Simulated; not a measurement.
Records of electronic-structure calculations. Some values are withheld and marked by numbers in brackets.

```
HgS (Cinnabar, P3_221): phonons and vibrational spectra
1.0
     4.14001    0.00000    0.00000
    -2.07000    3.58535    0.00000
     0.00000    0.00000    9.40924
Hg S
3 3
Direct
  0.71056 0.00000 0.66667
  0.00000 0.71056 0.33333
  0.28944 0.28944 0.00000
  0.49950 0.00000 0.16667
  0.00000 0.49950 0.83333
  0.50050 0.50050 0.50000
# method: DFT PBEsol, scalar-relativistic, plane waves, PAW; PAW set soft_1
# program: unnamed code
# settings of one run: cutoff 420 eV, 9×9×4 k-mesh, fixed occupations, PAW set soft 1
# cost: 3 runs, 3.1 min in all on 8 threads of Arm Neoverse V2, shared host (the runs of this entry)
# notes: Spin-orbit coupling is left out, which can matter for the heavy elements here. The PAW files were made for PBE and serve the other functionals too. These are harmonic frequencies at zero temperature: anharmonic shifts, linewidths and thermal expansion are left out.
# space group after relaxation (within 0.01 Å): P3_221
# volume per atom: 23.3 Å³
# gap on the k-mesh: 1.23 eV
# highest optical mode at the zone centre (no LO-TO term): 329 cm⁻¹
# top of the zone-centre spectrum with the field: [1]
# lowest optical zone-centre mode: 31.3 cm⁻¹
# mean high-frequency dielectric constant: 9.23
# mean static dielectric constant: 22.2
# largest Born charge (third of the trace): 2.09 e
# imaginary modes at Γ (the only wavevector solved): none
```

Fill in the bracketed values.

[1] top of the zone-centre spectrum with the field (HgS (Cinnabar, P3_221)): 346 cm⁻¹. With the macroscopic field of the longitudinal modes the top of the zone-centre spectrum lies at 346 cm⁻¹, against 329 cm⁻¹ without it.

[Logs are printed without paths, hosts, clocks, repeated set-up lines and the standing remarks that a program may print on its own settings, such as how far it seeks lower states.]

[Hosts, paths, dates, database ids (printed as entryN), source tags and the programs' standing remarks are cut or masked in the printed files.]
